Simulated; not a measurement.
# Preparing GaN (F-43m) as a host crystal

Before any defect goes in: GaN (F-43m) at rest, and how it screens a charge.

Main program and level: unnamed code; plane-wave PAW DFT, r2SCAN; relaxation of the host's cell and atoms; PAW set soft_1, in the first sound run; inputs show where later runs differ.

## 1. Set-up

The structure is cubic, space group F-43m (No. 216). The conventional cell has a = 4.500 Å, b = 4.500 Å, c = 4.500 Å, α = 90.00°, β = 90.00°, γ = 90.00°. Nearest to Ga lie 4 N at 1.95 Å. N has 4 Ga at 1.95 Å nearest. Farther neighbours and most contacts between anions are not listed.

## 2. Host cell relaxation

Cell and atoms are relaxed together, until forces and stress fall under their thresholds.

File cell/input.yaml:

```yaml
crystal:
  lattice:
    - [0.0, 2.25, 2.25]
    - [2.25, 0.0, 2.25]
    - [2.25, 2.25, 0.0]
  atoms:
    - { symbol: Ga, position: [0.0, 0.0, 0.0] }
    - { symbol: "N", position: [0.25, 0.25, 0.25] }
basis:
  ecutwfc: 500
  xc_grid: 2
hamiltonian:
  xc: r2scan
  pseudopotentials: { kind: paw, paw: { folder: soft_1 } }
kpoints:
  mp_grid: { grid: [11, 11, 11] }
scf:
  occupations: { method: fixed }
  max_iter: 100
relax:
  f_tol: 0.005
  max_steps: 60
  cell: {}
output:
  forces: true
  stress: true
checkpoint:
  write: "../cell.run"
  compress: false
  write_wavefunctions: false
  write_every: 100000
```

Run with:

```bash
dft run input.yaml --threads 32 --pin off --max-ram 84787MiB --backend cuda --events-out ev --progress --plain --runs-dir out --max-vram 78GiB
```

Numbers of over 12 decimals in the logs are rounded to 6 here.

The log of the run:

```text
[... repeated set-up lines and file paths are left out, and long positions are rounded to six places ...]
Engine: dft, aarch64-unknown-linux-gnu
Pseudopotentials: kind: paw
Pseudopotential: Ga, paw, valence charge 13, recommended cutoff 500 eV (meta_gga), soft_1/Ga.paw
Pseudopotential: N, paw, valence charge 5, recommended cutoff 500 eV (meta_gga), soft_1/N.paw
Functional definition: r2SCAN
  parameter k0 = 0.174
  parameter k1 = 0.065
  parameter a1 = 4.9479
  exchange = r2scan_x(k0 = k0, k1 = k1, a1 = a1)
  correlation = r2scan_c
[...]
Crystal: 2 atoms, lattice volume = 22.781 Å³
Basis set: ecut = 500 eV, 561 PW (Γ), exchange–correlation on 48×48×48 points (8 copies of the dense FFT grid, shifted against one another)
Bands: 13, of which v1, the nominal top of the filled ones, is band 9 counted from 1 (8 counted from 0)
Symmetry: 24 space group operations
Space group: F-43m (ITA 216), of the structure as read, at distance tolerance 2.8e-5 Å
k-points: 56 of 1331 (time reversal used)
Non-local potential: Ga, projectors of the file, l = 0: 2, l = 1: 2, l = 2: 3, l = 3: 1
Non-local potential: N, projectors of the file, l = 0: 2, l = 1: 2, l = 2: 1
PAW form: soft (Blöchl's): semilocal exchange-correlation on the pseudo side does not see the compensation charge
PAW frozen core: Ga, regenerated for the run's functional (the file was generated under x = pbe(κ = 0.804, μ = 0.219515), c = pbe(β = 0.066725))
PAW frozen core: N, regenerated for the run's functional (the file was generated under x = pbe(κ = 0.804, μ = 0.219515), c = pbe(β = 0.066725))
PAW one-centre angular grid: Ga, 590 points (default); XC on 160 Gauss nodes
PAW one-centre angular grid: N, 302 points (default); XC on 160 Gauss nodes
Initial density: superposition of atomic densities (chi_scale 0.1, normalization cell, long waves kept (reshape's long-wave potential 0.00 eV rms))
Initial wavefunctions: pseudopotential atomic-orbital guess
[...]
Functional: x = r2scan, c = r2scan; τ floored in thin density (d = 2e-4 eV/Å³)
SCF iter   1: F=—  HF=-4176.850838 eV  |Δ(HF+E_count)|=         —  Δρ=1.16e-1  dr2=2.45e0  dr2_τ=2.85e-1  Hψ=3283
preconditioner: auto → none  [insulator: Δε(μ)=2.736 eV  Ē_g=20.232 eV  n_scr=8 (ndim 8)  ℏωp=33.0 eV  f_vac=0.000  ε∞_Penn≈3.7]
SCF iter   2: F=—  HF=-4176.406544 eV  |Δ(HF+E_count)|=   4.44e-1  Δρ=5.47e-2  dr2=3.29e-1  dr2_τ=9.39e-2  Hψ=1903
[...]
SCF iter   8: F=-4176.376178 eV  HF=-4176.376178 eV  |Δ(HF+E_count)|=   2.96e-8  Δρ=2.91e-6  dr2=1.42e-9  dr2_τ=2.10e-11  Hψ=2371
SCF 1 converged in 8 iterations: F = -4176.376178 eV  dr2 = 1.42e-9
  greatest PAW one-centre occupation: 0.994 electrons in one spin orbital (limit 2), on the Ga atom at site 0 (counted from 0), in its partial waves of l = 2
relax step   1: F+E_penalty+E_count = -4176.37617796 eV  Δ(F+E_penalty+E_count) = +0.000e0 eV  max|allowed force component| = 1.503e-17 eV/Å  Δτ_max = 0.0000 Å  P = -0.240 GPa  Ω = 22.781 Å³  (8 SCF iters, dr2 threshold 1.00e-7 eV, accepted)
[... the SCF cycles and remarks between the steps are left out from here to the last step ...]
relax step   2: F+E_penalty+E_count = -4176.37620703 eV  Δ(F+E_penalty+E_count) = -2.906e-5 eV  max|allowed force component| = 2.718e-17 eV/Å  Δτ_max = 0.0000 Å  P = -0.091 GPa  Ω = 22.764 Å³  energy of the carried Pulay correction = +1.138e-5 eV  (2 SCF iters, dr2 threshold 1.44e-7 eV, accepted)
relax step   3: F+E_penalty+E_count = -4176.37621717 eV  Δ(F+E_penalty+E_count) = -1.014e-5 eV  max|allowed force component| = 3.527e-17 eV/Å  Δτ_max = 0.0000 Å  P = -0.004 GPa  Ω = 22.754 Å³  energy of the carried Pulay correction = +1.833e-5 eV  (3 SCF iters, dr2 threshold 2.07e-8 eV, accepted)
[...]
iter 1 solved again at ethr=1.13e-8 eV; its pass at ethr=3.10e-3 eV (dr2=2.03e-6 eV) is discarded
SCF iter   1: F=—  HF=-4176.376189 eV  |Δ(HF+E_count)|=         —  Δρ=1.07e-5  dr2=1.35e-8  dr2_τ=3.57e-9  Hψ=5459
[...]
SCF iter   2: F=—  HF=-4176.376189 eV  |Δ(HF+E_count)|=   8.30e-9  Δρ=6.33e-6  dr2=3.30e-9  dr2_τ=3.81e-10  Hψ=1232
SCF iter   3: F=—  HF=-4176.376189 eV  |Δ(HF+E_count)|=   3.88e-9  Δρ=1.80e-6  dr2=8.24e-10  dr2_τ=1.18e-10  Hψ=1236
SCF iter   4: F=-4176.376189 eV  HF=-4176.376189 eV  |Δ(HF+E_count)|=  2.18e-10  Δρ=2.21e-7  dr2=1.02e-11  dr2_τ=1.31e-12  Hψ=4271
SCF 4 converged in 4 iterations: F = -4176.376189 eV  dr2 = 1.02e-11
relax step   4: F+E_penalty+E_count = -4176.37618948 eV  Δ(F+E_penalty+E_count) = +2.769e-5 eV  max|allowed force component| = 1.850e-17 eV/Å  Δτ_max = 0.0000 Å  P = -0.004 GPa  Ω = 22.754 Å³  stress off target by 4.20e-3 GPa  SCF on the basis re-selected at this cell (its energy is not comparable with the rows above)  (4 SCF iters)
basis re-selected at this cell: Δ(F+E_penalty+E_count) = +2.769e-5 eV, ΔP = -0.000 GPa vs the last step (what re-selecting the basis moved, of the pressure what is left beyond the Pulay correction that the steps carried, after the strain that the cell walked [...]
SCF converged after 4 iterations
Free energy (F): -4176.376189 eV
Harris-Foulkes:  -4176.376189 eV  (|F-HF|=9.09e-12)
Internal energy: -4176.376189 eV  (E = F + TS)
E sigma→0 (E₀):  -4176.376189 eV
Fermi energy:    9.449697 eV
--- Per-component energies (eV) ---
  E_band       = -15.183438
  E_kinetic    = 240.485313
  E_local      = -1412.518153  (includes V_loc(G=0)·N_el)
  E_nonlocal   = -53.044822
  E_hartree    = 897.212119
  E_xc         = -115.858196
  E_vxc        = -140.032313  (∫ρ·V_xc dr)
  E_paw        = -2141.426737  (= ΣΔE_a)
  E_vpaw       = -452.136538  (= ΣTr[D̂ρ^β])
  E_aug_tail   = 0.000016  (compensation charges beyond the density's cutoff)
  E_vtau       = 7.638777  (kinetic-family band-sum trace: ∫τ·v_τ [+ j·A + Jᵃ·Aᵃ] dr)
  E_ewald      = -1590.543099
  E_core_change = -0.682630  (= ΣΔE_core)
  E_smearing   = -0.000000  (= −TS)
  E_closure    = -0.000000  (closes the sum)
  Σ components = -4176.376189   (vs F -4176.376189, Δ=0.00e0)
--- Forces (eV/Å), atoms counted from 1 ---
  atom   1  Ga    -0.00000000     0.00000000     0.00000000
  atom   2  N     -0.00000000     0.00000000     0.00000000
  max |Σ_I F_I| component: 1.48e-16 eV/Å
--- Stress (GPa, compression-positive) ---
       -0.004197      -0.000000       0.000000
        0.000000      -0.004197       0.000000
        0.000000       0.000000      -0.004197
  P = ⅓ Tr σ = -0.0042 GPa (-0.042 kbar)
--- Band table (eV; the first three rows and the last of 56) ---
  k-point 0: bands = ["-7.3322", "-4.4326", "-4.4326", "-4.4326", [... 5 left out ...] "11.6181", "20.5163", "20.5163", "20.5163"]
  k-point 1: bands = ["-7.2401", "-4.4206", "-4.4206", "-4.3993", [... 5 left out ...] "12.3576", "20.0885", "20.6613", "20.6613"]
  [... further k-points left out ...]
--- Relaxed structure (3 steps of the walk, 3 accepted, 1 SCFs on fresh bases) ---
  F+E_penalty+E_count = -4176.37618948 eV   max|allowed force component| = 1.850e-17 eV/Å   (the final SCF, on the basis selected at the relaxed cell)
  cell:  # Å, volume = 22.7538 Å³
    - [0, 2.249097, 2.249097]
    - [2.249097, 0, 2.249097]
    - [2.249097, 2.249097, 0]
  atoms:
    - { symbol: Ga, position: [0, 0, 0] }
    - { symbol: N, position: [0.25, 0.25, 0.25] }
```

It took 1.7 s on 1 × NVIDIA GB200 with 32 threads of Arm Neoverse V2, shared host; peak memory 1 GiB; 6.5 s of CPU time.

Little changed from the start: no atom moved by 0.005 Å and no cell edge by 0.1 %.

This step gave:

```yaml
pressure: -0.004197 GPa
```

## 3. Dielectric tensors of the host

The response to a uniform electric field gives the electronic dielectric tensor.

This step: plane-wave PAW DFPT, PBEsol; dielectric tensors, Born charges and zone-centre modes of the host; PAW set soft_1.

File eps/input.yaml:

```yaml
crystal:
  lattice:
    - [0.0, 2.2490969496, 2.2490969496]
    - [2.2490969496, 0.0, 2.2490969496]
    - [2.2490969496, 2.2490969496, 0.0]
  atoms:
    - { symbol: Ga, position: [0.0, 0.0, 0.0] }
    - { symbol: "N", position: [0.25, 0.25, 0.25] }
basis:
  ecutwfc: 420
hamiltonian:
  xc: pbesol
  pseudopotentials: { kind: paw, paw: { folder: soft_1 }, xc_functional: pbe }
kpoints:
  mp_grid: { grid: [9, 9, 9] }
scf:
  occupations: { method: fixed }
  max_iter: 100
phonons:
  method: dfpt
  dielectric: true
  rigid_motions: translations
```

The log of the run:

```text
[...]
device memory: the entry about to start is reckoned to put 1.5 GiB on a device that reports 182.5 GiB free (of which the cap on the GPU budget leaves the run 78.0 GiB)
GPU FFT provider: cuFFT
GPU libraries: cuBLAS 13.8.1, cuFFT 12.4.0, cuSOLVER 12.3.2
GPU matrix products: emulated (plane waves: as basis.precision tells), large ones in fixed point in workspaces of 1.00 GiB
Crystal: 2 atoms, lattice volume = 22.754 Å³
Basis set: ecut = 420 eV, 459 PW (Γ), exchange–correlation on 48×48×48 points (8 copies of the dense FFT grid, shifted against one another)
Bands: 13, of which v1, the nominal top of the filled ones, is band 9 counted from 1 (8 counted from 0)
Symmetry: 24 space group operations
k-points: 125 of 729 (irreducible under 4 space group operations, time reversal used)
[...]
GPU buffer pool allocated for 13824 grid points (all kernels)
GPU transforms: local potential and band sums: pruned to the plane-wave sphere, on 24×24×24
[...]
SCF iter   1: F=—  HF=-4123.408776 eV  |Δ(HF+E_count)|=         —  Δρ=1.04e-1  dr2=2.08e0  Hψ=7531
[...]
SCF iter   8: F=-4122.838173 eV  HF=-4122.838173 eV  |Δ(HF+E_count)|=   3.59e-9  Δρ=5.95e-7  dr2=5.68e-11  Hψ=10511
SCF 1 converged in 8 iterations: F = -4122.838173 eV  dr2 = 5.68e-11
[...]
the response reads at least the filled bands of the reference SCF and the lowest empty band at each k-point, and that SCF's band table does not vouch for those bands. The notice of the band table in this run's record says why
NSCF: frozen V_eff on 1 k-points
[...]
DFPT response loops at Γ: preconditioner auto → none (the input reference at scf.mixing.eps_inf says where Resta's filter doesn't serve); β = 0.50; Broyden in place of MSR1
── the response to a field inside a basis, on 10×10×10 k-points: an SCF that follows is theirs, and a resumed run solves both again ──
Bands: 10, of which v1, the nominal top of the filled ones, is band 9 counted from 1 (8 counted from 0)
k-points: 110 of 1000 (irreducible under 6 space group operations, time reversal used)
[...]
Eigensolver: Dense (110 Hₖ)
SCF iter   1: F=—  HF=-4122.839460 eV  |Δ(HF+E_count)|=         —  Δρ=3.97e-4  dr2=8.67e-6
[...]
SCF iter   4: F=-4122.839461 eV  HF=-4122.839461 eV  |Δ(HF+E_count)|=   9.26e-7  Δρ=1.64e-5  dr2=4.27e-8
SCF 1 converged in 4 iterations: F = -4122.839461 eV  dr2 = 4.27e-8
[...]
WARN: field response: ε∞ stands inside a basis, on 10×10×10 points; [...]
SCF converged after 8 iterations
Free energy (F): -4122.838173 eV
[...]
Internal energy: -4122.838173 eV  (E = F + TS)
E sigma→0 (E₀):  -4122.838173 eV
Fermi energy:    9.587062 eV
[...]
--- Band table (eV; the first three rows and the last of 125) ---
[...]
[... further k-points left out ...]
--- Phonons (Γ-DFPT): 2 representative perturbations + reference, on 125 of 729 k-points (Σ response iterations 11) ---
  k mesh reduced under 4 symmetry operations, with k and −k counted as one. Each operation leaves every solved perturbation unchanged. A smaller set is not considered because the run solves the response to a homogeneous field
  ASR residual: 2.547e-4 → 0.000e0 eV/Å²; symmetrization residual: 4.157e-8 eV/Å²
  ASR residual per site (eV/Å²): 2.55e-4 1.61e-4
  Γ frequencies (cm⁻¹): 0.00 0.00 0.00 536.12 536.12 536.12
  ε∞ (high-frequency dielectric tensor):
        6.002980     0.000000    -0.000000
        0.000000     6.002980     0.000000
       -0.000000     0.000000     6.002980
  ε⁰ (static dielectric tensor: ions relaxed, cell fixed):
       10.559927    -0.000000     0.000000
       -0.000000    10.559927     0.000000
        0.000000     0.000000    10.559927
  ε⁰ − ε∞ (ionic part):
        4.556946    -0.000000     0.000000
       -0.000000     4.556946     0.000000
        0.000000     0.000000     4.556946
  softest optical mode at Γ: 536.12 cm⁻¹; the repairs (sum rule, projections) moved no ω² at Γ by more than (1.77 cm⁻¹)²
  Born effective charges Z* (e; rows j = field, columns β = displacement):
    site 0:
         2.65786   -0.00000    0.00000
        -0.00000    2.65786    0.00000
         0.00000    0.00000    2.65786
    site 1:
        -2.65786    0.00000   -0.00000
         0.00000   -2.65786   -0.00000
        -0.00000   -0.00000   -2.65786
  Z* charge neutrality: 3.398e-5 e pre-enforcement
  solved inside a basis spanned on kpoints, on 10×10×10 k-points, its susceptibility summed on 14×14×14: ε∞ is read to err by 1.8e-2, Z* by 1.4e-2 e (field_mesh: kpoints solves on kpoints); Z* is corrected for what the basis lacks
  optical modes at Γ without the LO–TO term, one row a degenerate level:
      ω (cm⁻¹)  modes    IR ((D/Å)²/amu)
        536.12      3            41.9187
  optical modes at Γ + LO–TO along q̂ = [1.0000, 0.0000, 0.0000]:
      ω (cm⁻¹)  modes    IR ((D/Å)²/amu)
        536.12      2            27.9458
        711.06      1            13.9729
  optical modes at Γ + LO–TO along q̂ = [0.0000, 1.0000, 0.0000]:
      ω (cm⁻¹)  modes    IR ((D/Å)²/amu)
        536.12      2            27.9458
        711.06      1            13.9729
  optical modes at Γ + LO–TO along q̂ = [0.0000, 0.0000, 1.0000]:
      ω (cm⁻¹)  modes    IR ((D/Å)²/amu)
        536.12      2            27.9458
        711.06      1            13.9729
```

Elapsed: 5.2 s, on 1 × NVIDIA GB200 with 32 threads; peak memory 1.4 GiB.

Electronic dielectric tensor:

```
6.00 0.00 0.00
0.00 6.00 0.00
0.00 0.00 6.00
```

Static dielectric tensor:

```
10.56  0.00  0.00
 0.00 10.56  0.00
 0.00  0.00 10.56
```

The electronic dielectric tensor is isotropic, 6.00. The static dielectric tensor is isotropic, 10.56.

## 4. Host on a dense mesh

This step: plane-wave PAW DFT, r2SCAN; single point of the defect-free host, a test of the k-point sampling; PAW set soft_1.

File dense/input.yaml:

```yaml
crystal:
  lattice:
    - [0.0, 2.2490969496, 2.2490969496]
    - [2.2490969496, 0.0, 2.2490969496]
    - [2.2490969496, 2.2490969496, 0.0]
  atoms:
    - { symbol: Ga, position: [0.0, 0.0, 0.0] }
    - { symbol: "N", position: [0.25, 0.25, 0.25] }
basis:
  ecutwfc: 500
  xc_grid: 2
hamiltonian:
  xc: r2scan
  pseudopotentials: { kind: paw, paw: { folder: soft_1 } }
kpoints:
  mp_grid: { grid: [11, 11, 11] }
scf:
  occupations: { method: fermi_dirac, width: 0.01 }
  max_iter: 100
  lower_state_search: "off"
checkpoint:
  write: "../dense.run"
  compress: false
  write_wavefunctions: false
  write_every: 100000
```

The log of the run:

```text
[...]
GPU FFT provider: cuFFT
GPU libraries: cuBLAS 13.8.1, cuFFT 12.4.0, cuSOLVER 12.3.2
[...]
Crystal: 2 atoms, lattice volume = 22.754 Å³
Basis set: ecut = 500 eV, 561 PW (Γ), exchange–correlation on 48×48×48 points (8 copies of the dense FFT grid, shifted against one another)
Bands: 13, of which v1, the nominal top of the filled ones, is band 9 counted from 1 (8 counted from 0)
Symmetry: 24 space group operations
[...]
k-points: 56 of 1331 (time reversal used)
[...]
GPU buffer pool allocated for 13824 grid points (all kernels)
[...]
SCF iter   1: F=-4175.490174 eV  HF=-4176.851803 eV  |Δ(HF+E_count)|=         —  Δρ=1.16e-1  dr2=2.46e0  dr2_τ=2.86e-1  Hψ=3915
[...]
SCF iter   8: F=-4176.376189 eV  HF=-4176.376189 eV  |Δ(HF+E_count)|=   3.16e-8  Δρ=2.79e-6  dr2=1.26e-9  dr2_τ=1.79e-11  Hψ=1502
SCF 1 converged in 8 iterations: F = -4176.376189 eV  dr2 = 1.26e-9
[...]
SCF converged after 8 iterations
Free energy (F): -4176.376189 eV
[...]
Internal energy: -4176.376189 eV  (E = F + TS)
E sigma→0 (E₀):  -4176.376189 eV
Fermi energy:    10.539345 eV
[...]
```

It took 1.1 s on 1 × NVIDIA GB200 with 32 threads; peak memory 0.95 GiB.

(Part 1 of 2 ends here.)

[Logs are printed without paths, hosts, clocks, repeated set-up lines and the standing remarks that a program may print on its own settings, such as how far it seeks lower states.]

[Hosts, paths, dates, database ids (printed as entryN), source tags and the programs' standing remarks are cut or masked in the printed files.]

[Runs of the host that timed out are not shown.]

[For some hosts the program warned that the k-mesh of the response run may be too coarse for force constants and the static dielectric constant; such warnings are not always shown.]
